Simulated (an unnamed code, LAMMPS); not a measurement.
## A ladder of settings on ionic liquid Pyr13+ triflate with water at 450 K (143 atoms)

One fixed geometry of ionic liquid Pyr13+ triflate with water at 450 K (143 atoms) is solved on a ladder of settings. A setting counts as converged where the r.m.s. difference of forces stays under 1 % of the r.m.s. force.

Method: Kohn-Sham DFT, PBE+D3(BJ), PAW (set soft_2), plane waves, in the unnamed code.

### 1. The starting structure

The cell holds 143 atoms: 36 C, 4 N, 74 H, 13 O, 4 S and 12 F. Its edges and angles: a = 11.389 Å, b = 11.389 Å, c = 11.389 Å, α = 90.0°, β = 90.0°, γ = 90.0°. 4 Pyr13+, 4 triflate, 1 H2O placed at random, at 1.27 g/cm³; overlaps pushed apart, then 10 ps at 700 K with MMFF94 bonds, angles, torsions, charges and radii (Halgren, J. Comput. Chem. 17, 490 (1996)) in harmonic and 12-6 forms; SPC/E water (Berendsen, Grigera and Straatsma, J. Phys. Chem. 91, 6269 (1987)); charges of ions scaled by 0.8. Snapshot after 30 ps at 450 K and fixed volume.

What the set-up can't give: The network of contacts between molecules at the start is that of the classical potential that made the cell, and needn't be the one that DFT or experiment would give. The density was typed from a rule of thumb and may lie off the real one at this temperature. Sampling is at Γ alone, for a cell whose shortest periodic width is 11 Å.

### 2. Making the structure

A classical potential makes the cell.

This step: classical MD, MMFF94 bonds, angles, torsions, charges and radii (Halgren, J. Comput. Chem. 17, 490 (1996)) in harmonic and 12-6 forms; SPC/E water (Berendsen, Grigera and Straatsma, J. Phys. Chem. 91, 6269 (1987)); charges of ions scaled by 0.8 (LAMMPS 22 Jul 2025 - Update 4).

File in.lmp:

```
# ionic liquid Pyr13+ triflate with water
units real
atom_style full
boundary p p p
bond_style harmonic
angle_style harmonic
dihedral_style opls
improper_style harmonic
special_bonds lj 0 0 0.5 coul 0 0 0.75
read_data data.lmp
neigh_modify delay 0 every 1 check yes one 4000
comm_modify cutoff 12.0
timestep 0.5
thermo_style custom step time temp pe press density
thermo_modify norm yes
# push overlapping molecules apart
pair_style soft 2.6
pair_coeff * * 0.0
variable a equal ramp(1,60)
fix ad all adapt 1 pair soft a * * v_a
velocity all create 700 63644 mom yes dist gaussian
fix lim all nve/limit 0.03
fix lan all langevin 700 700 50 63645 zero yes
thermo 1000
run 3000 post no
unfix ad
pair_style lj/cut/coul/long 9.0
pair_modify mix arithmetic tail yes
pair_coeff 1 1 0.0678 3.3680   # C
pair_coeff 2 2 0.0721 3.3270   # N
pair_coeff 3 3 0.0216 2.5400   # H
pair_coeff 4 4 0.0763 3.0960   # O
pair_coeff 5 5 0.2681 3.4180   # S
pair_coeff 6 6 0.0801 2.5590   # F
# [... 21 lines left out ...]
compute msd all msd com yes
thermo 7500
fix md all nvt temp 450 450 100
run 30000 post no
print "== T450: mean square displacement over the hold $(c_msd[4]:%.2f) A^2"
unfix md
uncompute msd
write_dump all custom T450.dump id type xs ys zs modify sort id
```

Command:

```bash
lmp -in in.lmp -log none -nocite
```

Numbers of over 12 decimals in the logs are rounded to 6 here.

What it wrote:

```text
LAMMPS (22 Jul 2025 - Update 4)
Reading data file ...
  orthogonal box = (0 0 0) to (11.38923 11.38923 11.38923)
  143 atoms
  orthogonal box = (0 0 0) to (11.38923 11.38923 11.38923)
  138 bonds
  265 angles
  360 dihedrals
WARNING: Bond/angle/dihedral extent > half of periodic box length
   Step          Time           Temp          PotEng         Press         Density
         0   0              700            0.64439468    -21844.985      1.2669986
      1000   500            557.60784      2.5667745      21078.183      1.2669986
      2000   1000           590.3219       2.9820317      15856.446      1.2669986
      3000   1500           635.97187      2.8383243      32968.993      1.2669986
WARNING: Bond/angle/dihedral extent > half of periodic box length
PPPM initialization ...
WARNING: System is not charge neutral, net charge = -0.00032
  G vector (1/distance) = 0.28484203
  grid = 6 6 6
  estimated relative force accuracy = 5.7888293e-05
WARNING: Bond/angle/dihedral extent > half of periodic box length
   Step          Time           Temp          PotEng         Press         Density
      3000   1500           635.97187      3.8861121     -802.16422      1.2669986
[... 17 lines left out ...]
WARNING: Bond/angle/dihedral extent > half of periodic box length
   Step          Time           Temp          PotEng         Press         Density
      2000   1000           597.8531       3.3943994      7000.3649      1.2669986
[... 5 lines left out ...]
WARNING: Bond/angle/dihedral extent > half of periodic box length
WARNING: Bond/angle/dihedral extent > half of periodic box length
   Step          Time           Temp          PotEng         Press         Density
[... 4 lines left out ...]
WARNING: Bond/angle/dihedral extent > half of periodic box length
WARNING: Bond/angle/dihedral extent > half of periodic box length
   Step          Time           Temp          PotEng         Press         Density
[... 2 lines left out ...]
     30000   29000          371.40787      2.5729042      701.5248       1.2669986
     37500   36500          436.9584       2.5390874      146.05007      1.2669986
     45000   44000          512.47062      2.7796955     -4886.2793      1.2669986
     47000   46000          417.6607       2.6992888      15294.676      1.2669986
WARNING: Bond/angle/dihedral extent > half of periodic box length
== T450: mean square displacement over the hold 12.02 A^2
```

The input also reads data.lmp (atoms, bonds and types; not printed here).

### 3. Plane-wave single point

The first run fixes the reference, at a cutoff of 420 eV.

File input.yaml:

```yaml
crystal:
  lattice:
    - [11.38923, 0.0, 0.0]
    - [0.0, 11.38923, 0.0]
    - [0.0, 0.0, 11.38923]
  atoms:
    - { symbol: C, position: [0.69, 0.72913, 0.89039] }
    - { symbol: C, position: [0.66266, 0.8195, 0.79687] }
    - { symbol: C, position: [0.6587, 0.94201, 0.8444] }
    - { symbol: "N", position: [0.62002, 0.0329, 0.76682] }
    - { symbol: C, position: [0.70782, 0.05629, 0.67457] }
    - { symbol: C, position: [0.61153, 0.14603, 0.83708] }
    - { symbol: C, position: [0.49422, 0.13823, 0.89487] }
    - { symbol: C, position: [0.42344, 0.04704, 0.82742] }
    - { symbol: C, position: [0.49639, 0.02301, 0.72204] }
    - { symbol: H, position: [0.75231, 0.75055, 0.96013] }
    - { symbol: H, position: [0.70241, 0.64012, 0.85016] }
    - { symbol: H, position: [0.60892, 0.72259, 0.93635] }
    - { symbol: H, position: [0.73519, 0.81172, 0.73569] }
    - { symbol: H, position: [0.57166, 0.7993, 0.75807] }
    - { symbol: H, position: [0.73924, 0.96538, 0.87618] }
    - { symbol: H, position: [0.59921, 0.93159, 0.92175] }
    - { symbol: H, position: [0.78129, 0.07698, 0.72375] }
    - { symbol: H, position: [0.67585, 0.12542, 0.61602] }
    - { symbol: H, position: [0.70643, 0.97977, 0.62222] }
    - { symbol: H, position: [0.63174, 0.20588, 0.77616] }
    - { symbol: H, position: [0.68878, 0.1456, 0.88722] }
    - { symbol: H, position: [0.49629, 0.1084, 0.97928] }
    - { symbol: H, position: [0.44094, 0.21665, 0.90481] }
    - { symbol: H, position: [0.33897, 0.0823, 0.79603] }
    - { symbol: H, position: [0.40754, 0.96526, 0.87827] }
    - { symbol: H, position: [0.48811, 0.10086, 0.66249] }
    - { symbol: H, position: [0.48124, 0.94661, 0.66648] }
    - { symbol: C, position: [0.82585, 0.67837, 0.42136] }
    - { symbol: C, position: [0.77797, 0.61364, 0.31311] }
    - { symbol: C, position: [0.76807, 0.48199, 0.34814] }
    - { symbol: "N", position: [0.70142, 0.40642, 0.26185] }
    - { symbol: C, position: [0.57552, 0.4329, 0.28589] }
    [... 105 atom lines left out ...]
    - { symbol: F, position: [0.56444, 0.82619, 0.51738] }
    - { symbol: F, position: [0.51899, 0.73562, 0.35029] }
    - { symbol: F, position: [0.38874, 0.84978, 0.44451] }
    - { symbol: O, position: [0.91465, 0.1665, 0.89836] }
    - { symbol: H, position: [0.9544, 0.22848, 0.94619] }
    - { symbol: H, position: [0.96456, 0.14663, 0.82891] }
kpoints:
  mp_grid: { grid: [1, 1, 1] }
hamiltonian:
  xc: pbe
  dispersion: d3bj
scf:
  occupations: { method: fixed }
output:
  forces: true
  stress: true
  populations: true
  dos:
    method: { smearing: { sigma: 0.1 } }
    de: 0.1
    projected: { site_lists: { C: [C], F: [F], H: [H], "N": ["N"], O: [O] } }
  eigenvalues: true
  write_density: true
  write_potential: true
  volumetric_format: npy
  elf: true
```

Command:

```bash
dft run input.yaml --threads 8 --pin off --max-ram 15872MiB --backend cpu --events-out ev --progress --plain --runs-dir out
```

What it wrote:

```text
Engine: dft, x86_64-unknown-linux-gnu
Pseudopotentials: kind: paw
Pseudopotential: C, paw, valence charge 4, recommended cutoff 420 eV (normal), C.paw
Pseudopotential: N, paw, valence charge 5, recommended cutoff 420 eV (normal), N.paw
Pseudopotential: H, paw, valence charge 1, recommended cutoff 420 eV (normal), H.paw
Pseudopotential: O, paw, valence charge 6, recommended cutoff 420 eV (normal), O.paw
Pseudopotential: S, paw, valence charge 6, recommended cutoff 420 eV (normal), S.paw
Pseudopotential: F, paw, valence charge 7, recommended cutoff 420 eV (normal), F.paw
Functional definition: PBE
  parameter kappa = 0.804
  parameter beta = 0.066725
  exchange = pbe_x(kappa = kappa, mu = beta*pi^2/3)
  correlation = pbe_c(beta = beta)
Crystal: 143 atoms, lattice volume = 1477.349 Å³
Basis set: ecut = 420 eV, 28887 PW (Γ), exchange–correlation on 160×160×160 points (8 copies of the dense FFT grid, shifted against one another)
Bands: 355, of which v1, the nominal top of the filled ones, is band 212 counted from 1 (211 counted from 0)
Symmetry: 1 space group operations
Space group: P1 (ITA 1), of the structure as read, at distance tolerance 1.1e-4 Å
k-points: 1
Non-local potential: C, projectors of the file, l = 0: 2, l = 1: 2, l = 2: 1
Non-local potential: N, projectors of the file, l = 0: 2, l = 1: 2, l = 2: 1
Non-local potential: H, projectors of the file, l = 0: 2, l = 1: 1
Non-local potential: O, projectors of the file, l = 0: 2, l = 1: 2, l = 2: 1
Non-local potential: S, projectors of the file, l = 0: 2, l = 1: 2, l = 2: 2
Non-local potential: F, projectors of the file, l = 0: 2, l = 1: 2, l = 2: 1
PAW form: soft (Blöchl's): semilocal exchange-correlation on the pseudo side does not see the compensation charge
PAW one-centre angular grid: C, 110 points (default); XC on 64 Gauss nodes
PAW one-centre angular grid: N, 110 points (default); XC on 64 Gauss nodes
PAW one-centre angular grid: H, 110 points (default); XC on 64 Gauss nodes
PAW one-centre angular grid: O, 110 points (default); XC on 64 Gauss nodes
PAW one-centre angular grid: S, 110 points (default); XC on 64 Gauss nodes
PAW one-centre angular grid: F, 110 points (default); XC on 64 Gauss nodes
Initial density: superposition of atomic densities (neutral atoms: chi_scale 0, normalization atom), corrected by the library's trained network
Initial wavefunctions: pseudopotential atomic-orbital guess
Functional: x = pbe(κ = 0.804, μ = 0.219515), c = pbe(β = 0.066725)
SCF iter   1: F=—  HF=-32430.672630 eV  |F-HF|=—  |Δ(HF+E_count)|=         —  Δρ=5.10e-3  dr2=5.12e-1  ethr=1.77e-3  ⟨swp⟩=5.0  Hψ=1321  notcnv=0  defer=137
preconditioner: auto → Resta (q_TF=auto, 2.216 Å⁻¹)  ε∞=2.5  [insulator: Δε(μ)=4.738 eV  Ē_g=15.836 eV  n_scr=256 (ndim 8)  ℏωp=19.2 eV  f_vac=0.258  ε∞_Penn≈2.5]
SCF iter   2: F=—  HF=-32430.528003 eV  |F-HF|=—  |Δ(HF+E_count)|=   1.45e-1  Δρ=2.53e-3  dr2=1.05e-1  ethr=1.21e-4  ⟨swp⟩=2.0  Hψ=452  notcnv=0  defer=141
SCF iter   3: F=—  HF=-32430.527798 eV  |F-HF|=—  |Δ(HF+E_count)|=   2.05e-4  Δρ=1.32e-3  dr2=2.94e-2  ethr=2.48e-5  ⟨swp⟩=3.0  Hψ=421  notcnv=0  defer=141
SCF iter   4: F=—  HF=-32430.523851 eV  |F-HF|=—  |Δ(HF+E_count)|=   3.95e-3  Δρ=5.02e-4  dr2=4.30e-3  ethr=6.93e-6  ⟨swp⟩=2.0  Hψ=422  notcnv=0  defer=141
SCF iter   5: F=—  HF=-32430.523346 eV  |F-HF|=—  |Δ(HF+E_count)|=   5.05e-4  Δρ=2.09e-4  dr2=7.28e-4  ethr=1.01e-6  ⟨swp⟩=2.0  Hψ=420  notcnv=0  defer=141
SCF iter   6: F=—  HF=-32430.523249 eV  |F-HF|=—  |Δ(HF+E_count)|=   9.68e-5  Δρ=9.92e-5  dr2=1.36e-4  ethr=1.72e-7  ⟨swp⟩=2.0  Hψ=431  notcnv=0  defer=141
SCF iter   7: F=—  HF=-32430.523205 eV  |F-HF|=—  |Δ(HF+E_count)|=   4.39e-5  Δρ=3.08e-5  dr2=1.38e-5  ethr=3.21e-8  ⟨swp⟩=2.0  Hψ=432  notcnv=0  defer=136
SCF iter   8: F=—  HF=-32430.523123 eV  |F-HF|=—  |Δ(HF+E_count)|=   8.21e-5  Δρ=1.30e-5  dr2=2.22e-6  ethr=3.25e-9  ⟨swp⟩=2.0  Hψ=553  notcnv=0  defer=137
SCF iter   9: F=—  HF=-32430.523122 eV  |F-HF|=—  |Δ(HF+E_count)|=   4.30e-7  Δρ=6.46e-6  dr2=5.45e-7  ethr=5.24e-10  ⟨swp⟩=2.0  Hψ=432  notcnv=0  defer=137
SCF iter  10: F=-32430.523122 eV  HF=-32430.523122 eV  |F-HF|=3.87e-8  |Δ(HF+E_count)|=   1.41e-7  Δρ=1.72e-6  dr2=4.98e-8  ethr=2.36e-11  ⟨swp⟩=22.0  Hψ=3461  notcnv=0
SCF 1 converged in 10 iterations: F = -32430.523122 eV  dr2 = 4.98e-8
  greatest PAW one-centre occupation: 0.935 electrons in one spin orbital (limit 2), on the F atom at site 122 (counted from 0), in its partial waves of l = 0
WARN: The input density's exchange-correlation potential varies sharply where the density is thin. Do not read a vacuum level from v_tot or v_xc, or from such a field of the output density. On a cell that repeats whose density bears no net charge and no dipole along the vacuum's axis use v_es (v_loc + v_h of the components); [...]
SCF converged after 10 iterations
Free energy (F): -32430.523122 eV
Harris-Foulkes:  -32430.523122 eV  (|F-HF|=3.87e-8)
Internal energy: -32430.523122 eV  (E = F + TS)
E sigma→0 (E₀):  -32430.523122 eV
Fermi energy:    -0.118129 eV
--- Per-component energies (eV) ---
  E_band       = -3576.759532
  E_kinetic    = 10121.150314
  E_local      = -36574.849216  (includes V_loc(G=0)·N_el)
  E_nonlocal   = 2897.474030
  E_hartree    = 13883.774640
  E_xc         = -4955.729278
  E_vxc        = -6126.329689  (∫ρ·V_xc dr)
  E_paw        = -10998.336844  (= ΣΔE_a)
  E_vpaw       = -1661.704319  (= ΣTr[D̂ρ^β])
  E_aug_tail   = -0.046587  (compensation charges beyond the density's cutoff)
  E_ewald      = -6796.336335
  E_disp       = -7.623846  (pairwise vdW)
  E_smearing   = -0.000000  (= −TS)
  E_closure    = 0.000000  (closes the sum)
  Σ components = -32430.523122   (vs F -32430.523122, Δ=0.00e0)
--- Forces (eV/Å), atoms counted from 1 ---
  atom   1  C     -0.73107612    -0.89449642    -0.08816506
  atom   2  C     -0.28179446    -0.41422573    -1.04768147
  atom   3  C     -2.41128853    -2.70177135     1.26386493
  atom   4  N     -1.00257432     1.63997524    -0.63688936
  atom   5  C     -2.33929277    -0.16726329    -0.97674370
  atom   6  C     -0.71227175    -2.72371178     1.31977941
  atom   7  C     -1.15921069     0.90959997    -1.17907817
  atom   8  C     -1.18737386    -0.67822249    -0.27484137
  atom   9  C      0.28620226     0.83920863    -1.36154082
  atom  10  H      0.56653747     0.13896511    -0.40336539
  atom  11  H      0.25593113     0.86906215     0.41156863
  atom  12  H     -1.07061283    -0.49549414     1.00570442
  atom  13  H     -0.22991544     0.06222229    -0.99186232
  atom  14  H      1.64047254    -0.02430335     0.14613521
[...]
atom 142  H     -0.04238820    -0.53036255    -0.92783008
  atom 143  H     -0.28777352     0.38887996     0.96728143
  max |Σ_I F_I| component: 1.03e-4 eV/Å
--- Stress (GPa, compression-positive) ---
        3.932193       0.018363      -0.621361
        0.018363       3.489669       0.455780
       -0.621361       0.455780       3.589041
  P = ⅓ Tr σ = 3.6703 GPa (36.703 kbar)
--- Band table (eV) ---
  k-point 0: bands = ["-28.2984", "-27.6085", "-27.1747", "-27.1109", [... 339 levels ...], "11.2032", "11.2594", "11.3016", "11.3794", "11.3924", "11.4583", "11.4730", "11.5332", "11.6015", "11.6132", "11.6472", "11.7005"]
--- Löwdin populations: 143 sites ---
  site symbol       q [e]
     0      C      4.4541
     1      C      4.2495
     2      C      4.1970
[...]
142      H      0.6136
  spilling = 0.014451 (of n_electrons = 424.000000)
```

The job ended after 4.3 s (8 threads of AMD EPYC 9R45, shared host; peak memory 2 GiB; 30 s of CPU time).

The program notes that the exchange-correlation potential is rough where the density is thin.

Read from the output:

```
free energy                                      : -32430.5231 eV
free energy per atom                             : -226.7869 eV/atom
SCF cycles                                       : 10
pressure                                         : 3.67 GPa
r.m.s. force component                           : 1.152 eV/Å
longest force                                    : 5.718 eV/Å
Fermi energy                                     : -0.1181 eV
gap (highest filled to lowest empty level) : 4.686 eV
spilling of the projection                       : 0.01445
```

The r.m.s. force component of 1.2 eV/Å and the pressure of 3.7 GPa set the scale for the differences below.

(Continued in part 2 of 4.)

[Logs are printed without paths, hosts, clocks, repeated set-up lines and the standing remarks that a program may print on its own settings, such as how far it seeks lower states.]

[Hosts, paths, dates, database ids (printed as entryN), source tags and the programs' standing remarks are cut or masked in the printed files.]

[The MMFF94 radii named for the starting cell were scaled by 0.96; in molecules described by MMFF94, hydrogen bound to N, O or S took a small fixed 12-6 site in their place.]
